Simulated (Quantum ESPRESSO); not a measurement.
# CaO (Lime): functionals and potentials for phonons, part 3 of 5

How much do the vibrations of CaO (Lime) move from one level of theory to another?

Quantum ESPRESSO 7.5; DFT LDA, scalar-relativistic, plane waves, PseudoDojo norm-conserving pseudopotentials.

So far, mean static dielectric tensor (ions relaxed, fixed cell): step 6 (zone-centre analysis) 14.9.

## 10. Linear response at Γ, PBE, PseudoDojo NC

Level of this step: DFT PBE, scalar-relativistic, plane waves, PseudoDojo norm-conserving pseudopotentials (Quantum ESPRESSO).

It starts from a fresh copy of the ground state of step 9.

Contents of ph.in:

```
phonons
 &inputph
    prefix='x',
    outdir='./tmp',
    fildyn='g.dyn',
    tr2_ph=1.0d-18,
    epsil=.true.,
 /
0.000000000000 0.000000000000 0.000000000000
```

The run is started by

```bash
$ OMP_NUM_THREADS=1 mpirun -n 4 ph.x -nk 4 -in ph.in > ph.out
```

The log of the run:

```text
[banners, grids, parts of the stress and lines that vanish by symmetry left out]
[banner, memory and clock lines left out]
Program PHONON v.7.5

[...]
Exchange-correlation= PBE
                           (   1   4   3   4   0   0   0)
[...]
kinetic-energy cut-off    =      84.0000  Ry
     charge density cut-off    =     336.0000  Ry
     convergence threshold     =      1.0E-18
[...]
Exchange-correlation= PBE
                           (   1   4   3   4   0   0   0)
[...]
q = (   0.0000000   0.0000000   0.0000000 )
     49 Sym.Ops. (with q -> -q+G )
     G cutoff =  354.0281  (  19795 G-vectors)     FFT grid: ( 40, 40, 40)
     number of k points=    29
[...]
Mode symmetry, O_h (m-3m)  point group:
[...]
Dielectric constant
[...]
End of electric fields calculation
          Dielectric constant in cartesian axis
          (       3.772542342      -0.000000000       0.000000000 )
[...]
Ey  (       -0.00000        2.35413        0.00000 )
      Ez  (       -0.00000        0.00000        2.35413 )
           atom    2  O     Mean Z*:       -2.35399
      Ex  (       -2.35399       -0.00000        0.00000 )
      Ey  (        0.00000       -2.35399       -0.00000 )
      Ez  (        0.00000       -0.00000       -2.35399 )
          Effective charges Sum: Mean:        0.00014
[...]
Effective charges (d Force / dE) in cartesian axis with asr applied:
           atom    1  Ca    Mean Z*:        2.35406
[...]
atom    2  O     Mean Z*:       -2.35406
[...]
q = (    0.000000000   0.000000000   0.000000000 )
[...]
freq (    1) =       0.200190 [THz] =       6.677607 [cm-1]
     freq (    2) =       0.200190 [THz] =       6.677607 [cm-1]
     freq (    3) =       0.200190 [THz] =       6.677607 [cm-1]
     freq (    4) =       7.662321 [THz] =     255.587520 [cm-1]
     freq (    5) =       7.662321 [THz] =     255.587520 [cm-1]
     freq (    6) =       7.662321 [THz] =     255.587520 [cm-1]
[...]
Mode symmetry, O_h (m-3m)  point group:
     freq (   1-   3) =          6.7  [cm-1]   --> T_1u G_15  G_4- I
     freq (   4-   6) =        255.6  [cm-1]   --> T_1u G_15  G_4- I
```

Elapsed: 66 s, on 4 MPI ranks of Arm Neoverse V2, shared host.

Numbers from this step:

- miss of the charge sum rule: 1.40e-4 e
- largest acoustic frequency at the zone centre before the sum rule: 6.68 cm⁻¹
- highest optical zone-centre mode (no LO-TO term): 255.6 cm⁻¹
- lowest optical zone-centre mode: 255.6 cm⁻¹
- mean high-frequency dielectric constant: 3.772
- largest Born charge in size (third of the trace): 2.354 e

Born charge (rows field, columns displacement), before the sum rule (e), principal values of the symmetric part by kind of site:

```csv
atom,atoms with these values,low,middle,high,mean
Ca1,1,2.35,2.35,2.35,2.35
O2,1,-2.35,-2.35,-2.35,-2.35
```

In full for Ca1:

```
2.35 0.00 0.00
0.00 2.35 0.00
0.00 0.00 2.35
```

The acoustic modes at Γ come out as far as 6.7 cm⁻¹ from zero, where they should vanish, a small numerical error; the Born charges miss their sum rule by 1.4e-4 e, which is good.

## 11. Zone-centre analysis, PBE, PseudoDojo NC

Contents of dynmat.in:

```
 &input
    fildyn='g.dyn',
    asr='simple',
    fileig='dynmat.eig',
    lperm=.true.,
 /
```

The run is started by

```bash
$ dynmat.x -in dynmat.in > dynmat.out
```

The log of the run:

```text
[banners, grids, parts of the stress and lines that vanish by symmetry left out]
[banner, memory and clock lines left out]
Program DYNMAT v.7.5

     Reading Dynamical Matrix from file g.dyn
     ...Force constants read
     ...epsilon and Z* read
     A direction for q was not specified:TO-LO splitting will be absent

     Polarizability (A^3 units)
     multiply by 0.519702 for Clausius-Mossotti correction
         6.202176   -0.000000    0.000000
        -0.000000    6.202176   -0.000000
[...]
IR activities are in (D/A)^2/amu units

# mode   [cm-1]    [THz]      IR
    1      0.00    0.0000    0.0000
    2      0.00    0.0000    0.0000
    3      0.00    0.0000    0.0000
    4    255.34    7.6549   11.1812
    5    255.34    7.6549   11.1812
    6    255.34    7.6549   11.1812

Electronic dielectric permittivity tensor (relative, adimensional)
[...]
... with zone-center polar mode contributions
[...]
0.000000   16.784087    0.000000
         0.000000    0.000000   16.784087
```

Run time: 0.45 s. Hardware: 1 thread.

This step gave:

```yaml
highest_optical_zone_centre_mode_no_lo_to_term: 255.3 cm⁻¹
lowest_optical_zone_centre_mode: 255.3 cm⁻¹
mean_static_dielectric_constant: 16.78
```

Unit eigenvectors of the mass-weighted matrix after the sum rule; no LO-TO term. Modes at Γ, with each element's share of the kinetic energy:

```csv
mode,frequency (cm⁻¹),symmetry,Ca %,O %
1,0.0,acoustic,71,29
2,0.0,acoustic,71,29
3,0.0,acoustic,71,29
4,255.3,T1u,29,71
5,255.3,T1u,29,71
6,255.3,T1u,29,71
```

With PBE and PseudoDojo NC the highest optical mode lies at 255 cm⁻¹, -12.2 % from the first level, in a cell 8.0 % larger.

## 12. Check by a frozen phonon, PBE, PseudoDojo NC

The atoms are moved along one mode, by 0.015 Å at most in any Cartesian component, and the restoring forces give its frequency without the response code: a check of the response kernel of this functional.

Contents of frozen.in:

```
 &control
    calculation='scf',
    prefix='x',
    outdir='./tmp',
    pseudo_dir='./pseudo',
    tprnfor=.true.,
 /
 &system
    ibrav=0,
    nat=2,
    ntyp=2,
    ecutwfc=84.0,
    occupations='fixed',
    nbnd=10,
 /
 &electrons
    conv_thr=1.0d-11,
    mixing_beta=0.7,
    electron_maxstep=100,
 /
ATOMIC_SPECIES
 Ca     40.0780  Ca.upf
 O      15.9990  O.upf
CELL_PARAMETERS angstrom
    -2.413321909    0.000000000    2.413321909
     0.000000000    2.413321909    2.413321909
    -2.413321909    2.413321909    0.000000000
ATOMIC_POSITIONS crystal
 Ca     0.001240508  -0.001240508  -0.001240508
 O      0.496892250   0.503107750   0.503107750
K_POINTS automatic
 8 8 8 0 0 0
```

The run is started by

```bash
$ OMP_NUM_THREADS=1 mpirun -n 4 pw.x -nk 4 -in frozen.in > frozen.out
```

The log of the run:

```text
[banners, grids, parts of the stress and lines that vanish by symmetry left out]
[banner, memory and clock lines left out]
Program PWSCF v.7.5

     Message from routine setup:
     using ibrav=0 with symmetry is DISCOURAGED, use correct ibrav instead

     G-vector sticks info

     bravais-lattice index     =            0
     lattice parameter (alat)  =       6.4495  a.u.
     unit-cell volume          =     189.7022 (a.u.)^3
     number of atoms/cell      =            2
     number of atomic types    =            2
     number of electrons       =        16.00
     number of Kohn-Sham states=           10
     kinetic-energy cutoff     =      84.0000  Ry
     charge density cutoff     =     336.0000  Ry
     scf convergence threshold =      1.0E-11
     mixing beta               =       0.7000
     number of iterations used =            8  plain     mixing
     Exchange-correlation= PBE
                           (   1   4   3   4   0   0   0)

     celldm(1)=   6.449546  celldm(2)=   0.000000  celldm(3)=   0.000000
     celldm(4)=   0.000000  celldm(5)=   0.000000  celldm(6)=   0.000000

     crystal axes: (cart. coord. in units of alat)
               a(1) = (  -0.707107   0.000000   0.707107 )
               a(2) = (   0.000000   0.707107   0.707107 )
               a(3) = (  -0.707107   0.707107   0.000000 )

     reciprocal axes: (cart. coord. in units 2 pi/alat)
               b(1) = ( -0.707107 -0.707107  0.707107 )
               b(2) = (  0.707107  0.707107  0.707107 )
               b(3) = ( -0.707107  0.707107 -0.707107 )

     PseudoPot. # 1 for Ca read from file:
     ./pseudo/Ca.upf
     Pseudo is Norm-conserving + core correction, Zval = 10.0
     Using radial grid of 1766 points,  6 beta functions with:
                l(1) =   0
                l(2) =   0
                l(3) =   1
                l(4) =   1
                l(5) =   2
                l(6) =   2

     PseudoPot. # 2 for O  read from file:
     ./pseudo/O.upf
     Pseudo is Norm-conserving + core correction, Zval =  6.0
     Using radial grid of  936 points,  5 beta functions with:
                l(1) =   0
                l(2) =   0
                l(3) =   1
                l(4) =   1
                l(5) =   2

     atomic species   valence    mass     pseudopotential
     Ca               10.00    40.07800     Ca( 1.00)
     O                 6.00    15.99900     O ( 1.00)

      8 Sym. Ops. (no inversion) found

   Cartesian axes

     site n.     atom                  positions (alat units)
         1        Ca     tau(   1) = (  -0.0000000  -0.0017543  -0.0000000  )
         2        O      tau(   2) = (  -0.7071068   0.7115018   0.7071068  )

     number of k points=    59
                       cart. coord. in units 2pi/alat
        k(    1) = (   0.0000000   0.0000000   0.0000000), wk =   0.0039062
        k(    2) = (  -0.0883883   0.0883883  -0.0883883), wk =   0.0312500
        k(    3) = (  -0.1767767   0.1767767  -0.1767767), wk =   0.0312500
        [... further k-points left out ...]

     Dense  grid:    19795 G-vectors     FFT dimensions: (  40,  40,  40)

     Initial potential from superposition of free atoms

     starting charge      15.9951, renormalised to      16.0000
     Starting wfcs are    9 randomized atomic wfcs +    1 random wfcs

     per-process dynamical memory:    22.0 Mb

     Self-consistent Calculation

     iteration #  1     ecut=    84.00 Ry     beta= 0.70
     Davidson diagonalization with overlap
     ethr =  1.00E-02,  avg # of iterations =  6.5

     total energy              =    -110.47890353 Ry
     estimated scf accuracy    <       0.54075910 Ry

     iteration #  2     ecut=    84.00 Ry     beta= 0.70
     Davidson diagonalization with overlap
     ethr =  3.38E-03,  avg # of iterations =  4.6

     total energy              =    -110.46758737 Ry
     estimated scf accuracy    <       1.60545254 Ry

     iteration #  3     ecut=    84.00 Ry     beta= 0.70
     Davidson diagonalization with overlap
     ethr =  3.38E-03,  avg # of iterations =  3.8

     total energy              =    -110.77118972 Ry
     estimated scf accuracy    <       0.00598151 Ry

     iteration #  4     ecut=    84.00 Ry     beta= 0.70
     Davidson diagonalization with overlap
     ethr =  3.74E-05,  avg # of iterations =  5.6

     total energy              =    -110.77399608 Ry
     estimated scf accuracy    <       0.00216711 Ry

     iteration #  5     ecut=    84.00 Ry     beta= 0.70
     Davidson diagonalization with overlap
     ethr =  1.35E-05,  avg # of iterations =  3.4

     total energy              =    -110.77444289 Ry
     estimated scf accuracy    <       0.00000237 Ry

     iteration #  6     ecut=    84.00 Ry     beta= 0.70
     Davidson diagonalization with overlap
     ethr =  1.48E-08,  avg # of iterations =  7.3

     total energy              =    -110.77446458 Ry
     estimated scf accuracy    <       0.00000954 Ry

     iteration #  7     ecut=    84.00 Ry     beta= 0.70
     Davidson diagonalization with overlap
     ethr =  1.48E-08,  avg # of iterations =  3.0

     total energy              =    -110.77446469 Ry
     estimated scf accuracy    <       0.00000105 Ry

     iteration #  8     ecut=    84.00 Ry     beta= 0.70
     Davidson diagonalization with overlap
     ethr =  6.56E-09,  avg # of iterations =  4.2

     total energy              =    -110.77446511 Ry
     estimated scf accuracy    <       0.00000112 Ry

     iteration #  9     ecut=    84.00 Ry     beta= 0.70
     Davidson diagonalization with overlap
     ethr =  6.56E-09,  avg # of iterations =  2.0

     total energy              =    -110.77446520 Ry
     estimated scf accuracy    <       0.00000007 Ry

     iteration # 10     ecut=    84.00 Ry     beta= 0.70
     Davidson diagonalization with overlap
     ethr =  4.51E-10,  avg # of iterations =  4.5

     total energy              =    -110.77446523 Ry
     estimated scf accuracy    <       0.00000005 Ry

     iteration # 11     ecut=    84.00 Ry     beta= 0.70
     Davidson diagonalization with overlap
     ethr =  2.89E-10,  avg # of iterations =  2.0

     total energy              =    -110.77446524 Ry
     estimated scf accuracy    <          3.4E-09 Ry

     iteration # 12     ecut=    84.00 Ry     beta= 0.70
     Davidson diagonalization with overlap
     ethr =  2.10E-11,  avg # of iterations =  4.0

     End of self-consistent calculation

          k = 0.0000 0.0000 0.0000 (  2445 PWs)   bands (ev):

   -30.0568 -10.8235 -10.8231 -10.8231  -7.7950   7.6504   7.6505   7.6505
    12.2972  13.8599

          k =-0.0884 0.0884-0.0884 (  2493 PWs)   bands (ev):

   -30.0429 -11.0169 -10.8309 -10.8308  -7.5910   7.1254   7.4479   7.4488
    12.9739  13.8178

     [... levels at further k-points left out ...]

     highest occupied, lowest unoccupied level (ev):     7.6505   11.3157

!    total energy              =    -110.77446524 Ry
     estimated scf accuracy    <          5.6E-12 Ry

     The total energy is the sum of the following terms:
     one-electron contribution =     -25.69336247 Ry
     hartree contribution      =      20.84884244 Ry
     xc contribution           =     -23.23207345 Ry
     ewald contribution        =     -82.69787176 Ry

     convergence has been achieved in  12 iterations

     Forces acting on atoms (cartesian axes, Ry/au):

     atom    1 type  1   force =    -0.00000000    0.00224737   -0.00000000
     atom    2 type  2   force =     0.00000000   -0.00224737    0.00000000

     Total force =     0.003178     Total SCF correction =     0.000000

     XML data file, charge density, pseudopotentials, collected wavefunctions
```

Elapsed: 7.7 s, on 4 MPI ranks.

This step gave:

| Property | Result |
| --- | --- |
| gap on the k-mesh | 3.665 eV |
| frequency from the forces | 255.9 cm⁻¹ |
| frequency from linear response | 255.3 cm⁻¹ |

The forces give 255.9 cm⁻¹ against 255.3 cm⁻¹ from linear response after the sum rule.

## 13. Relaxation, vdW-DF-cx, GBRV ultrasoft

The potential files change with the level, under the same file names as before; they were made for another functional, which input_dft overrides.

This step: DFT vdW-DF-cx, scalar-relativistic, plane waves, GBRV ultrasoft pseudopotentials (Quantum ESPRESSO 7.5).

Contents of relax.in:

```
 &control
    calculation='vc-relax',
    prefix='x',
    outdir='./tmp',
    pseudo_dir='./pseudo',
    tprnfor=.true.,
    tstress=.true.,
    forc_conv_thr=2.0d-05,
    etot_conv_thr=1.0d-07,
    nstep=40,
 /
 &system
    ibrav=0,
    nat=2,
    ntyp=2,
    ecutwfc=54,
    ecutrho=324.0,
    input_dft='vdw-df-cx',
    occupations='fixed',
    nbnd=10,
 /
 &electrons
    conv_thr=1.0d-11,
    mixing_beta=0.7,
    electron_maxstep=100,
 /
 &ions
 /
 &cell
    press_conv_thr=0.2,
 /
ATOMIC_SPECIES
 Ca     40.0780  Ca.upf
 O      15.9990  O.upf
CELL_PARAMETERS angstrom
    -2.352061945    0.000000000    2.352061945
     0.000000000    2.352061945    2.352061945
    -2.352061945    2.352061945    0.000000000
ATOMIC_POSITIONS crystal
 Ca     0.000000000   0.000000000   0.000000000
 O      0.500000000   0.500000000   0.500000000
K_POINTS automatic
 8 8 8 0 0 0
```

The run is started by

```bash
$ OMP_NUM_THREADS=1 mpirun -n 4 pw.x -nk 4 -in relax.in > relax.out
```

The log of the run:

```text
[banners, grids, parts of the stress and lines that vanish by symmetry left out]
[banner, memory and clock lines left out]
Program PWSCF v.7.5

[...]
Exchange-correlation= VDW-DF-CX
                           (   1   4  27   0   1   0   0)
[...]
kinetic-energy cutoff     =      54.0000  Ry
     charge density cutoff     =     324.0000  Ry
     scf convergence threshold =      1.0E-11
[...]
energy convergence thresh.=      1.0E-07
     force convergence thresh. =      2.0E-05
     press convergence thresh. =      2.0E-01
     Exchange-correlation= VDW-DF-CX
                           (   1   4  27   0   1   0   0)
[...]
48 Sym. Ops., with inversion, found
[...]
number of k points=    29
[...]
End of self-consistent calculation
[...]
highest occupied, lowest unoccupied level (ev):     8.4145   12.0241
[...]
charge density cutoff     =     324.0000  Ry
     scf convergence threshold =      1.0E-13
[...]
press convergence thresh. =      2.0E-01
     Exchange-correlation= VDW-DF-CX
                           (   1   4  27   0   1   0   0)
[...]
48 Sym. Ops., with inversion, found
[...]
number of k points=    29
[...]
c_bands:  1 eigenvalues not converged
[...]
End of self-consistent calculation
[...]
highest occupied, lowest unoccupied level (ev):     7.8618   11.5006
!    total energy              =    -107.46219560 Ry
[...]
convergence has been achieved in  18 iterations
[...]
atom    1 type  1   force =     0.00000000    0.00000000   -0.00000000
     atom    2 type  2   force =     0.00000000   -0.00000000    0.00000000
     Total force =     0.000000     Total SCF correction =     0.000000
[...]
total   stress  (Ry/bohr**3)                   (kbar)     P=        0.20
[...]
XML data file, charge density, pseudopotentials, collected wavefunctions
```

The job ended after 36 s (4 MPI ranks).

The steps of the relaxation:

```csv
step,energy less that of the first step (eV),largest force (eV/Å),pressure (GPa),volume (Å³)
1,0.0000,0.0000,6.07,26.02
2,-0.0202,0.0000,2.02,26.84
3,-0.0231,0.0000,0.15,27.26
4,-0.0231,0.0000,0.00,27.30
5,-0.0231,0.0000,0.00,27.30
6,-0.0243,0.0000,0.02,27.30
```

```csv
"conventional cell, symmetrised",before,after,change
a (Å),4.704,4.780,+1.6 %
b (Å),4.704,4.780,+1.6 %
c (Å),4.704,4.780,+1.6 %
volume (Å³/atom),13.01,13.65,+4.9 %
```

Final coordinates:

```xyz
2
Lattice="-2.3898 0.0000 2.3898 0.0000 2.3898 2.3898 -2.3898 2.3898 0.0000" Properties=species:S:1:pos:R:3 pbc="T T T"
Ca    0.0000    0.0000    0.0000
O    -2.3898    2.3898    2.3898
```

Numbers from this step:

```yaml
volume_per_atom: 13.65 Å³
pressure: 0.02 GPa
gap_on_the_k_mesh: 3.639 eV
```

The volume changes by +4.9 % from the cell with which this run began.

## 14. Ground state, vdW-DF-cx, GBRV ultrasoft

Contents of scf.in:

```
 &control
    calculation='scf',
    prefix='x',
    outdir='./tmp',
    pseudo_dir='./pseudo',
    tprnfor=.true.,
    tstress=.true.,
 /
 &system
    ibrav=0,
    nat=2,
    ntyp=2,
    ecutwfc=45.0,
    ecutrho=270.0,
    input_dft='vdw-df-cx',
    occupations='fixed',
    nbnd=10,
 /
 &electrons
    conv_thr=1.0d-12,
    mixing_beta=0.7,
    electron_maxstep=100,
 /
ATOMIC_SPECIES
 Ca     40.0780  Ca.upf
 O      15.9990  O.upf
CELL_PARAMETERS angstrom
    -2.389802636    0.000000000    2.389802636
     0.000000000    2.389802636    2.389802636
    -2.389802636    2.389802636    0.000000000
ATOMIC_POSITIONS crystal
 Ca     0.000000000   0.000000000   0.000000000
 O      0.500000000   0.500000000   0.500000000
K_POINTS automatic
 8 8 8 0 0 0
```

The run is started by

```bash
$ OMP_NUM_THREADS=1 mpirun -n 4 pw.x -nk 4 -in scf.in > scf.out
```

The log of the run:

```text
[banners, grids, parts of the stress and lines that vanish by symmetry left out]
[banner, memory and clock lines left out]
Program PWSCF v.7.5

[...]
Exchange-correlation= VDW-DF-CX
                           (   1   4  27   0   1   0   0)
[...]
kinetic-energy cutoff     =      45.0000  Ry
     charge density cutoff     =     270.0000  Ry
     scf convergence threshold =      1.0E-12
[...]
Exchange-correlation= VDW-DF-CX
                           (   1   4  27   0   1   0   0)
[...]
48 Sym. Ops., with inversion, found
[...]
number of k points=    29
[...]
End of self-consistent calculation
[...]
highest occupied, lowest unoccupied level (ev):     7.8622   11.5010
!    total energy              =    -107.46173732 Ry
[...]
convergence has been achieved in  14 iterations
[...]
atom    1 type  1   force =     0.00000000    0.00000000    0.00000000
     atom    2 type  2   force =     0.00000000    0.00000000    0.00000000
     Total force =     0.000000     Total SCF correction =     0.000000
[...]
total   stress  (Ry/bohr**3)                   (kbar)     P=        0.77
[...]
XML data file, charge density, pseudopotentials, collected wavefunctions
```

Wall time 18 s (4 MPI ranks); 70 s of CPU time.

Numbers from this step:

```yaml
pressure: 0.077 GPa
```

(Continued in part 4 of 5.)

[Host names and launcher messages were left out of these logs when they were recorded.]

[Logs are printed without paths, hosts, clocks, repeated set-up lines and the standing remarks that a program may print on its own settings, such as how far it seeks lower states.]

[Hosts, paths, dates, database ids (printed as entryN), source tags and the programs' standing remarks are cut or masked in the printed files.]
